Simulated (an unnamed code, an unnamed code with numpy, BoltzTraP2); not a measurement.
# Calculated records

### MgO: polar coupling, polarons and model mobilities

The structure is hexagonal, space group P-6m2 (No. 187). The conventional cell has a = 2.909 Å, b = 2.909 Å, c = 2.657 Å, α = 90.00°, β = 90.00°, γ = 120.00°. Nearest to Mg lie 6 O at 2.14 Å. Nearest to O lie 6 Mg at 2.14 Å. Farther neighbours and most contacts between anions are not listed.

```yaml
method: DFT PBEsol, scalar-relativistic, plane waves, PAW
program: the unnamed code and the unnamed code with numpy post-processing
settings_of_one_run: cutoff 420 eV, 9×9×8 k-mesh, fixed occupations
cost: 3 runs, 37 s in all on 2 threads of Arm Neoverse V2, shared host (the runs of this entry)
notes: The continuum model cannot tell whether a carrier traps itself on a few atoms, as holes do in many halides and oxides. Two models stand side by side: the polaron model dresses the carrier and counts polar modes alone, while the relaxation-time model keeps the bare mass and adds acoustic and impurity scattering, so their mobilities need not agree. Hellwarth’s formula also reads low where kT is well under the phonon energy, by about 3kT/2ħω. These are closed-form models on parabolic, isotropic bands, good for trends. They leave out intervalley, optical deformation and piezoelectric scattering, so where polar coupling is weak the mobilities can be several times too high, for holes up to ten times. Semilocal functionals usually give gaps that are too small, and light masses that are too light along with them.
electron_polaron: α = 1.52, binding 125 meV, Hellwarth mobility (polar modes) 95.9 cm²/Vs at 300 K
hole_polaron: α = 5.58, binding 498 meV, Hellwarth mobility (polar modes) 2.05 cm²/Vs at 300 K
electron_mobility_model_300_k_1e17_cm_minus3: 313 cm²/Vs
electron_hydrogenic_level: 23.3 meV, effective-mass donor or acceptor, conductivity mass and static constant
electron_bohr_radius: 23.3 Å
hole_hydrogenic_level: 99.4 meV, effective-mass donor or acceptor, conductivity mass and static constant
hole_bohr_radius: 5.46 Å
wannier_exciton_binding: 276, 18.9 meV, with eps_inf and with eps_static
```

The relaxation-time mobilities include in-scattering, computed again from the inputs after a first pass without it. Both carriers couple with intermediate strength, and form large polarons of raised mass.

[Launcher and loader lines and one remark on files are left out of these logs.]

[Logs are printed without paths, hosts, clocks, repeated set-up lines and the standing remarks that a program may print on its own settings, such as how far it seeks lower states.]

[Hosts, paths, dates, database ids (printed as entryN), source tags and the programs' standing remarks are cut or masked in the printed files.]
